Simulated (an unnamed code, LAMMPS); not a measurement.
**Glassy 68TiO2-32SiO2 (mol %) (84 atoms): a short ab initio trajectory**

How do the atoms of glassy 68TiO2-32SiO2 (mol %) (84 atoms) move, and what local order do they keep?

Main program and level: unnamed code; Kohn-Sham DFT, PBE, PAW (set soft_2), plane waves.

### Step 1. The structure

The cell holds 84 atoms: 19 Ti, 9 Si and 56 O. Its edges and angles: a = 10.322 Å, b = 10.322 Å, c = 10.322 Å, α = 90.0°, β = 90.0°, γ = 90.0°. 84 atoms (19 Ti, 9 Si, 56 O) placed at random at 3.07 g/cm³, melted at 4000 K for 10 ps at fixed volume with the Morse and Coulomb pair potential with partial charges (Pedone, Malavasi, Menziani, Cormack and Segre, J. Phys. Chem. B 110, 11780 (2006)). Quenched from 4000 K to 300 K at 10 K/ps and fixed volume, held 10 ps at zero pressure.

Limits known from the start: The quench rate of 10 K/ps far exceeds what a furnace or splat quench reaches, so expect more defects and frozen-in strain than in a real sample. The network of bonds at the start is that of the classical potential that made the cell. Only the Γ point is sampled, in a cell whose shortest periodic width is 10 Å.

### Step 2. How the cell was made

A classical potential makes the cell.

This step: classical MD, Morse and Coulomb pair potential with partial charges (Pedone, Malavasi, Menziani, Cormack and Segre, J. Phys. Chem. B 110, 11780 (2006)) (LAMMPS 22 Jul 2025 - Update 4).

File in.lmp:

```
# melt-quench of Ti19Si9O56
units metal
atom_style charge
boundary p p p
region box block 0 10.3641 0 10.3641 0 10.3641
create_box 3 box
mass 1 47.8670   # Ti
mass 2 28.0850   # Si
mass 3 15.9990   # O
create_atoms 1 random 19 290670 NULL overlap 1.5 maxtry 2000
create_atoms 2 random 9 290677 NULL overlap 1.5 maxtry 2000
create_atoms 3 random 56 290684 NULL overlap 1.5 maxtry 2000
pair_style hybrid/overlay pedone 5.5 coul/long 8.0
pair_coeff * * coul/long
pair_coeff 1 3 pedone 0.024235 2.254703 2.708943 1   # Ti-O
pair_coeff 2 3 pedone 0.340554 2.006700 2.100000 1   # Si-O
pair_coeff 3 3 pedone 0.042395 1.379316 3.618701 22   # O-O
set type 1 charge 2.4
set type 2 charge 2.4
set type 3 charge -1.2
kspace_style pppm 1.0e-4
neigh_modify delay 0 every 1 check yes
thermo_style custom step time temp pe press density
thermo_modify norm yes
timestep 0.002
thermo 100
min_style cg
minimize 1e-4 1e-4 200 2000
reset_timestep 0
velocity all create 4000 290671 mom yes dist gaussian
fix lim all nve/limit 0.05
fix lan all langevin 4000 4000 0.2 290672 zero yes
thermo 500
run 1000 post no
# [... 7 lines left out ...]
fix md all nvt temp 4000 300 0.2
run 185000 post no
unfix md
thermo 1666
fix md all npt temp 300 300 0.2 iso 0 0 2
run 5000 post no
unfix md
write_dump all custom glass.dump id type xs ys zs modify sort id
```

On the command line:

```
$ lmp -in in.lmp -log none -nocite
```

Numbers of over 12 decimals in the logs are rounded to 6 here.

Log:

```text
LAMMPS (22 Jul 2025 - Update 4)
Created orthogonal box = (0 0 0) to (10.3641 10.3641 10.3641)
Created 19 atoms
Created 9 atoms
Created 56 atoms
PPPM initialization ...
  G vector (1/distance) = 0.38702698
  grid = 12 12 12
  estimated relative force accuracy = 5.4300402e-05
   Step          Time           Temp          PotEng         Press         Density
         0   0              0             -2.7145736      721788.31      3.0699977
        75   0.15           0             -16.080855      44021.069      3.0699977
75 steps with 84 atoms
Minimization stats:
  Stopping criterion = energy tolerance
[... 17 lines left out ...]
[... 1 line left out ...]
5000 steps with 84 atoms
   Step          Time           Temp          PotEng         Press         Density
[... 12 lines left out ...]
185000 steps with 84 atoms
   Step          Time           Temp          PotEng         Press         Density
[... 1 line left out ...]
    191590   383.18         298.26551     -16.22012       12773.152      3.1231849
    193256   386.512        302.00667     -16.221934      6609.2774      3.1166969
    194922   389.844        270.18071     -16.223489     -9050.378       3.1008573
    196000   392            239.90577     -16.214882     -8346.4762      3.1078411
5000 steps with 84 atoms
```

### Step 3. Single point at the start

The forces at the start show how far the geometry lies from a minimum of this functional.

File input.yaml:

```yaml
crystal:
  lattice:
    - [10.32186, 0.0, 0.0]
    - [0.0, 10.32186, 0.0]
    - [0.0, 0.0, 10.32186]
  atoms:
    - { symbol: Ti, position: [0.72758, 0.44657, 0.63149] }
    - { symbol: Ti, position: [0.19778, 0.44008, 0.89855] }
    - { symbol: Ti, position: [0.58882, 0.73543, 0.33492] }
    - { symbol: Ti, position: [0.43357, 0.30709, 0.13866] }
    - { symbol: Ti, position: [0.49871, 0.71523, 0.67019] }
    - { symbol: Ti, position: [0.9774, 0.89282, 0.13668] }
    - { symbol: Ti, position: [0.26521, 0.64492, 0.41366] }
    - { symbol: Ti, position: [0.89763, 0.79262, 0.77324] }
    - { symbol: Ti, position: [0.73044, 0.29808, 0.97163] }
    - { symbol: Ti, position: [0.8348, 0.11979, 0.70434] }
    - { symbol: Ti, position: [0.04859, 0.48464, 0.59774] }
    - { symbol: Ti, position: [0.14672, 0.12041, 0.83905] }
    - { symbol: Ti, position: [0.88093, 0.89061, 0.46958] }
    - { symbol: Ti, position: [0.5876, 0.01773, 0.80519] }
    - { symbol: Ti, position: [0.36779, 0.97937, 0.05475] }
    - { symbol: Ti, position: [0.06186, 0.19421, 0.40118] }
    - { symbol: Ti, position: [0.03843, 0.22848, 0.10428] }
    - { symbol: Ti, position: [0.40419, 0.62838, 0.064] }
    - { symbol: Ti, position: [0.23109, 0.76256, 0.85157] }
    - { symbol: Si, position: [0.70456, 0.58153, 0.93365] }
    - { symbol: Si, position: [0.67218, 0.96695, 0.09469] }
    - { symbol: Si, position: [0.75621, 0.20034, 0.28672] }
    - { symbol: Si, position: [0.30644, 0.9683, 0.3797] }
    - { symbol: Si, position: [0.07046, 0.58529, 0.16947] }
    - { symbol: Si, position: [0.60294, 0.0392, 0.48972] }
    - { symbol: Si, position: [0.36616, 0.23696, 0.7061] }
    - { symbol: Si, position: [0.79859, 0.51072, 0.24606] }
    - { symbol: Si, position: [0.47256, 0.37003, 0.454] }
    - { symbol: O, position: [0.04587, 0.72947, 0.11499] }
    - { symbol: O, position: [0.34624, 0.36012, 0.80498] }
    - { symbol: O, position: [0.55848, 0.63245, 0.97333] }
    - { symbol: O, position: [0.06704, 0.78992, 0.82428] }
    - { symbol: O, position: [0.19081, 0.06843, 0.41085] }
    - { symbol: O, position: [0.79236, 0.28339, 0.64943] }
    - { symbol: O, position: [0.63819, 0.07373, 0.63139] }
    - { symbol: O, position: [0.91779, 0.79013, 0.60149] }
    - { symbol: O, position: [0.95019, 0.89133, 0.31182] }
    - { symbol: O, position: [0.77195, 0.54125, 0.09368] }
    - { symbol: O, position: [0.47182, 0.65102, 0.23479] }
    - { symbol: O, position: [0.76332, 0.35956, 0.26548] }
    - { symbol: O, position: [0.20208, 0.60272, 0.25616] }
    - { symbol: O, position: [0.05461, 0.34086, 0.50103] }
    - { symbol: O, position: [0.98012, 0.13159, 0.79362] }
    - { symbol: O, position: [0.46017, 0.29901, 0.31227] }
    - { symbol: O, position: [0.71477, 0.61962, 0.32806] }
    - { symbol: O, position: [0.35443, 0.80266, 0.01374] }
    - { symbol: O, position: [0.35744, 0.45373, 0.08484] }
    - { symbol: O, position: [0.90716, 0.17434, 0.30251] }
    - { symbol: O, position: [0.95246, 0.54627, 0.26107] }
    - { symbol: O, position: [0.70586, 0.906, 0.45615] }
    - { symbol: O, position: [0.38206, 0.50458, 0.45113] }
    - { symbol: O, position: [0.66088, 0.14711, 0.39735] }
    - { symbol: O, position: [0.09598, 0.45634, 0.75833] }
    - { symbol: O, position: [0.22696, 0.17181, 0.70024] }
    - { symbol: O, position: [0.62087, 0.86907, 0.21261] }
    - { symbol: O, position: [0.41724, 0.28177, 0.56997] }
    - { symbol: O, position: [0.72852, 0.44098, 0.86781] }
    - { symbol: O, position: [0.81384, 0.91759, 0.06555] }
    - { symbol: O, position: [0.69933, 0.11405, 0.16074] }
    - { symbol: O, position: [0.87474, 0.52065, 0.59941] }
    - { symbol: O, position: [0.54906, 0.85654, 0.75056] }
    - { symbol: O, position: [0.23398, 0.98378, 0.90356] }
    - { symbol: O, position: [0.45428, 0.99828, 0.45024] }
    - { symbol: O, position: [0.7073, 0.14834, 0.86636] }
    - { symbol: O, position: [0.14422, 0.59982, 0.52442] }
    - { symbol: O, position: [0.58003, 0.31732, 0.04406] }
    - { symbol: O, position: [0.26258, 0.82039, 0.42375] }
    - { symbol: O, position: [0.11791, 0.27866, 0.2467] }
    - { symbol: O, position: [0.6139, 0.40545, 0.50321] }
    - { symbol: O, position: [0.04295, 0.04504, 0.09774] }
    - { symbol: O, position: [0.36784, 0.15815, 0.07326] }
    - { symbol: O, position: [0.14814, 0.25164, 0.9611] }
    - { symbol: O, position: [0.81433, 0.94017, 0.77588] }
    - { symbol: O, position: [0.79834, 0.68772, 0.86687] }
    - { symbol: O, position: [0.55766, 0.97938, 0.99276] }
    - { symbol: O, position: [0.89069, 0.26931, 0.03372] }
    - { symbol: O, position: [0.90868, 0.05128, 0.53933] }
    - { symbol: O, position: [0.32944, 0.73323, 0.71009] }
    - { symbol: O, position: [0.44915, 0.13035, 0.78556] }
    - { symbol: O, position: [0.52454, 0.73462, 0.49638] }
    - { symbol: O, position: [0.33102, 0.95744, 0.22542] }
    - { symbol: O, position: [0.60061, 0.58499, 0.70007] }
    - { symbol: O, position: [0.2593, 0.6038, 0.92333] }
    - { symbol: O, position: [0.08841, 0.47476, 0.05555] }
kpoints:
  mp_grid: { grid: [1, 1, 1] }
hamiltonian:
  xc: pbe
scf:
  occupations: { method: fixed }
output:
  forces: true
```

On the command line:

```
$ dft run input.yaml --threads 4 --pin off --max-ram 8192MiB --backend cpu --events-out ev --progress --plain --runs-dir out
```

Log:

```text
Engine: dft, aarch64-unknown-linux-gnu
Pseudopotentials: kind: paw
Pseudopotential: Ti, paw, valence charge 12, recommended cutoff 420 eV (normal), Ti.paw
Pseudopotential: Si, paw, valence charge 4, recommended cutoff 420 eV (normal), Si.paw
Pseudopotential: O, paw, valence charge 6, recommended cutoff 420 eV (normal), O.paw
Functional definition: PBE
  parameter kappa = 0.804
  parameter beta = 0.066725
  exchange = pbe_x(kappa = kappa, mu = beta*pi^2/3)
  correlation = pbe_c(beta = beta)
Crystal: 84 atoms, lattice volume = 1099.699 Å³
Basis set: ecut = 420 eV, 21559 PW (Γ), exchange–correlation on 144×144×144 points (8 copies of the dense FFT grid, shifted against one another)
Bands: 384, of which v1, the nominal top of the filled ones, is band 300 counted from 1 (299 counted from 0)
Symmetry: 1 space group operations
Space group: P1 (ITA 1), of the structure as read, at distance tolerance 1.0e-4 Å
k-points: 1
Non-local potential: Ti, projectors of the file, l = 0: 3, l = 1: 2, l = 2: 3, l = 3: 1
Non-local potential: Si, projectors of the file, l = 0: 2, l = 1: 2, l = 2: 2
Non-local potential: O, projectors of the file, l = 0: 2, l = 1: 2, l = 2: 1
PAW form: soft (Blöchl's): semilocal exchange-correlation on the pseudo side does not see the compensation charge
PAW one-centre angular grid: Ti, 590 points (default); XC on 64 Gauss nodes
PAW one-centre angular grid: Si, 110 points (default); XC on 64 Gauss nodes
PAW one-centre angular grid: O, 110 points (default); XC on 64 Gauss nodes
Initial density: superposition of atomic densities (neutral atoms: chi_scale 0, normalization atom), corrected by the library's trained network
Initial wavefunctions: pseudopotential atomic-orbital guess
Functional: x = pbe(κ = 0.804, μ = 0.219515), c = pbe(β = 0.066725)
SCF iter   1: F=—  HF=-85087.862021 eV  |F-HF|=—  |Δ(HF+E_count)|=         —  Δρ=4.09e-3  dr2=1.97e-1  ethr=1.77e-3  ⟨swp⟩=5.0  Hψ=1167  notcnv=0  defer=79
preconditioner: auto → Resta (q_TF=auto, 2.466 Å⁻¹)  ε∞=5.8  [insulator: Δε(μ)=2.579 eV  Ē_g=10.785 eV  n_scr=256 (ndim 8)  ℏωp=23.7 eV  f_vac=0.125  ε∞_Penn≈5.8]
SCF iter   2: F=—  HF=-85087.850588 eV  |F-HF|=—  |Δ(HF+E_count)|=   1.14e-2  Δρ=2.27e-3  dr2=4.64e-2  ethr=3.28e-5  ⟨swp⟩=2.0  Hψ=557  notcnv=0  defer=82
SCF iter   3: F=—  HF=-85087.849826 eV  |F-HF|=—  |Δ(HF+E_count)|=   7.62e-4  Δρ=1.13e-3  dr2=1.97e-2  ethr=7.74e-6  ⟨swp⟩=3.0  Hψ=486  notcnv=0  defer=82
SCF iter   4: F=—  HF=-85087.849189 eV  |F-HF|=—  |Δ(HF+E_count)|=   6.37e-4  Δρ=4.48e-4  dr2=3.49e-3  ethr=3.28e-6  ⟨swp⟩=3.0  Hψ=487  notcnv=0  defer=82
SCF iter   5: F=—  HF=-85087.848879 eV  |F-HF|=—  |Δ(HF+E_count)|=   3.10e-4  Δρ=2.28e-4  dr2=7.63e-4  ethr=5.82e-7  ⟨swp⟩=2.0  Hψ=584  notcnv=0  defer=82
SCF iter   6: F=—  HF=-85087.848947 eV  |F-HF|=—  |Δ(HF+E_count)|=   6.76e-5  Δρ=1.44e-4  dr2=2.78e-4  ethr=1.27e-7  ⟨swp⟩=2.0  Hψ=609  notcnv=0  defer=81
SCF iter   7: F=—  HF=-85087.848965 eV  |F-HF|=—  |Δ(HF+E_count)|=   1.80e-5  Δρ=5.99e-5  dr2=4.81e-5  ethr=4.63e-8  ⟨swp⟩=2.0  Hψ=593  notcnv=0  defer=77
SCF iter   8: F=—  HF=-85087.850424 eV  |F-HF|=—  |Δ(HF+E_count)|=   1.46e-3  Δρ=2.69e-5  dr2=9.78e-6  ethr=8.02e-9  ⟨swp⟩=2.0  Hψ=661  notcnv=0  defer=77
SCF iter   9: F=—  HF=-85087.850428 eV  |F-HF|=—  |Δ(HF+E_count)|=   3.90e-6  Δρ=1.38e-5  dr2=2.45e-6  ethr=1.63e-9  ⟨swp⟩=2.0  Hψ=496  notcnv=0  defer=77
SCF iter  10: F=—  HF=-85087.850430 eV  |F-HF|=—  |Δ(HF+E_count)|=   1.37e-6  Δρ=6.76e-6  dr2=6.17e-7  ethr=4.09e-10  ⟨swp⟩=2.0  Hψ=535  notcnv=0  defer=77
SCF iter  11: F=—  HF=-85087.850430 eV  |F-HF|=—  |Δ(HF+E_count)|=   1.99e-7  Δρ=3.27e-6  dr2=1.36e-7  ethr=1.03e-10  ⟨swp⟩=2.0  Hψ=573  notcnv=0  defer=77
SCF iter  12: F=-85087.850430 eV  HF=-85087.850430 eV  |F-HF|=3.35e-9  |Δ(HF+E_count)|=   5.45e-8  Δρ=1.61e-6  dr2=3.42e-8  ethr=1.67e-11  ⟨swp⟩=4.0  Hψ=989  notcnv=0
SCF 1 converged in 12 iterations: F = -85087.850430 eV  dr2 = 3.42e-8
  greatest PAW one-centre occupation: 0.999 electrons in one spin orbital (limit 2), on the Ti atom at site 10 (counted from 0), in its partial waves of l = 0
SCF converged after 12 iterations
Free energy (F): -85087.850430 eV
Harris-Foulkes:  -85087.850430 eV  (|F-HF|=3.35e-9)
Internal energy: -85087.850430 eV  (E = F + TS)
E sigma→0 (E₀):  -85087.850430 eV
Fermi energy:    4.848495 eV
--- Per-component energies (eV) ---
  E_band       = -5823.612100
  E_kinetic    = 15468.551049
  E_local      = -50285.720200  (includes V_loc(G=0)·N_el)
  E_nonlocal   = 2971.543081
  E_hartree    = 19648.440522
  E_xc         = -6503.936784
  E_vxc        = -8039.270726  (∫ρ·V_xc dr)
  E_paw        = -33356.514688  (= ΣΔE_a)
  E_vpaw       = -5235.737035  (= ΣTr[D̂ρ^β])
  E_aug_tail   = 0.141493  (compensation charges beyond the density's cutoff)
  E_ewald      = -33030.354903
  E_smearing   = -0.000000  (= −TS)
  E_closure    = -0.000000  (closes the sum)
  Σ components = -85087.850430   (vs F -85087.850430, Δ=0.00e0)
--- Forces (eV/Å), atoms counted from 1 ---
  atom   1  Ti    -2.29362901    -0.33918845     1.48620295
  atom   2  Ti     0.78258851    -1.96493783     0.72487625
  atom   3  Ti     0.19382754     1.52225299    -1.31906922
  atom   4  Ti    -0.38342717    -0.52357489    -0.44652083
  atom   5  Ti     0.65253934    -0.45356399    -1.80878320
  atom   6  Ti    -1.92874212    -0.64903125     1.12762082
  atom   7  Ti     2.37195606    -1.46420630    -0.66931338
  atom   8  Ti    -0.43350699     1.00555574    -0.49821946
  atom   9  Ti     0.24752658    -2.15980352    -0.95252813
  atom  10  Ti    -0.33071554    -0.41975523    -1.22849742
  atom  11  Ti    -1.85060740    -1.28786638    -0.70655109
  atom  12  Ti    -0.71291192    -0.05191241     1.40336422
  atom  13  Ti    -1.30643285     2.20443037     0.26641592
  atom  14  Ti    -0.65612399     1.38982292    -0.79923783
[...]
atom  83  O      0.32473438     0.28415411     0.16937101
  atom  84  O     -0.00439985     0.03646745    -0.28390609
  max |Σ_I F_I| component: 3.12e-5 eV/Å
```

Elapsed: 11 s, on 4 threads of Arm Neoverse V2, shared host; peak memory 1.4 GiB; 42 s of CPU time.

Reading the cycles: dr2 is the Hartree energy of the density residual (eV), the measure of convergence; HF is the Harris–Foulkes estimate of the energy, which meets the free energy F at convergence.

Numbers from this run:

* free energy: -85087.8504 eV
* free energy per atom: -1012.9506 eV/atom
* SCF cycles: 12
* r.m.s. force component: 1.105 eV/Å
* longest force: 4.94 eV/Å
* Fermi energy: 4.848 eV

The r.m.s. force component of 1.1 eV/Å sets the starting point.

Neighbours are counted within 2.64 Å (O-Ti), 2.16 Å (O-Si).

Length of the force by element and coordination:

```tsv
element	coordination	atoms	mean length of the force (eV/Å)	spread	least	most
O	all	56	1.43	0.705	0.155	3.16
O	2	43	1.43	0.738	0.155	3.16
O	3	13	1.41	0.583	0.418	2.47
Si	all	9	2.87	1.11	1.58	4.94
Ti	all	19	1.97	0.628	0.788	3.13
Ti	4	9	2.01	0.645	0.788	2.87
Ti	5	7	2.00	0.678	1.23	3.13
Ti	6	3	1.77	0.367	1.34	2.24
```

(Part 1 of 3 ends here.)

[Logs are printed without paths, hosts, clocks, repeated set-up lines and the standing remarks that a program may print on its own settings, such as how far it seeks lower states.]

[Hosts, paths, dates, database ids (printed as entryN), source tags and the programs' standing remarks are cut or masked in the printed files.]
